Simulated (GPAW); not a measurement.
# Calculated records

### H6PbCBr3N (Pm): G0W0 with GPAW, start to end

It takes space group Pm (No. 6, monoclinic). Conventional cell: a = 6.039 Å, b = 6.060 Å, c = 6.128 Å, α = 90.00°, β = 90.07°, γ = 90.00°. Nearest to H lie 1 N at 1.04 Å. Nearest to H lie 1 C at 1.09 Å. H has 1 C at 1.10 Å nearest. Nearest to Pb lie 6 Br at 2.98 to 3.11 Å. Nearest to C lie 3 H at 1.09 to 1.10 Å and 1 N at 1.49 Å. Farther neighbours and most contacts between anions are not listed.

```xyz
12
Lattice="6.0385 0.0000 0.0000 0.0000 6.0597 0.0000 -0.0077 0.0000 6.1282" Properties=species:S:1:pos:R:3 pbc="T T T"
H     1.3105    5.2241    5.9332
H     1.0720    0.0000    1.2173
H     4.9819    5.1625    0.3776
H     5.2433    0.0000    4.9743
H     4.9819    0.8972    0.3776
H     1.3105    0.8356    5.9332
Pb    2.8662    3.0298    2.9292
C     5.4108    0.0000    6.0578
Br    2.5893    3.0298    5.9612
Br    2.6219    0.0000    3.1420
Br    5.8331    3.0298    2.7009
N     0.8488    0.0000    0.1990
```

```yaml
method: DFT, LDA, plane waves, PAW (and 1 further level or step)
program: GPAW 26.7.0
settings_of_one_run: cutoff 600 eV, GPAW PAW setups 1.2.1 data release, 2×2×2 k-mesh, nbands 276
cost: 4 runs, 7 min in all on 4 MPI ranks of Intel Xeon Platinum 8559C (Emerald Rapids), shared host (the runs of this entry)
notes: The cell and positions are those that the Materials Project relaxed with its own functionals (PBE, PBE+U or r2SCAN), kept fixed. Limits: no spin-orbit coupling. Bands and cutoff are finite, so the gap is not at the basis limit. The miss can reach some tenths of an eV and take either sign; the mesh is an error of its own. The 2×2×2 mesh is coarse for this cell, which bears on the long-range parts of exchange and screening.
lda_gap: 1.89 eV, indirect (only 4 meV under the direct gap)
g0w0_gap_on_the_mesh: 3.03 eV
gw_settings: 2×2×2 mesh, 266 bands, screening to 65 eV, Godby-Needs plasmon pole
known_limits: not at the basis limit; no spin-orbit coupling; coarse k mesh
```

G0W0 moves the gap on the mesh from 1.90 eV to 3.03 eV (+1.13 eV), with Z of 0.80 and 0.81 at the edges. Only 2 of the mesh's irreducible points were corrected, so a valley elsewhere could overtake.

[Paths, hosts, dates, memory and timing lines, banners, echoed tables and standing remarks are left out of the program output.]

[Logs are printed without paths, hosts, clocks, repeated set-up lines and the standing remarks that a program may print on its own settings, such as how far it seeks lower states.]

[Runs of the session that timed out or met a known fault of the program may be left out.]

[Hosts, paths, dates, database ids (printed as entryN), source tags and the programs' standing remarks are cut or masked in the printed files.]
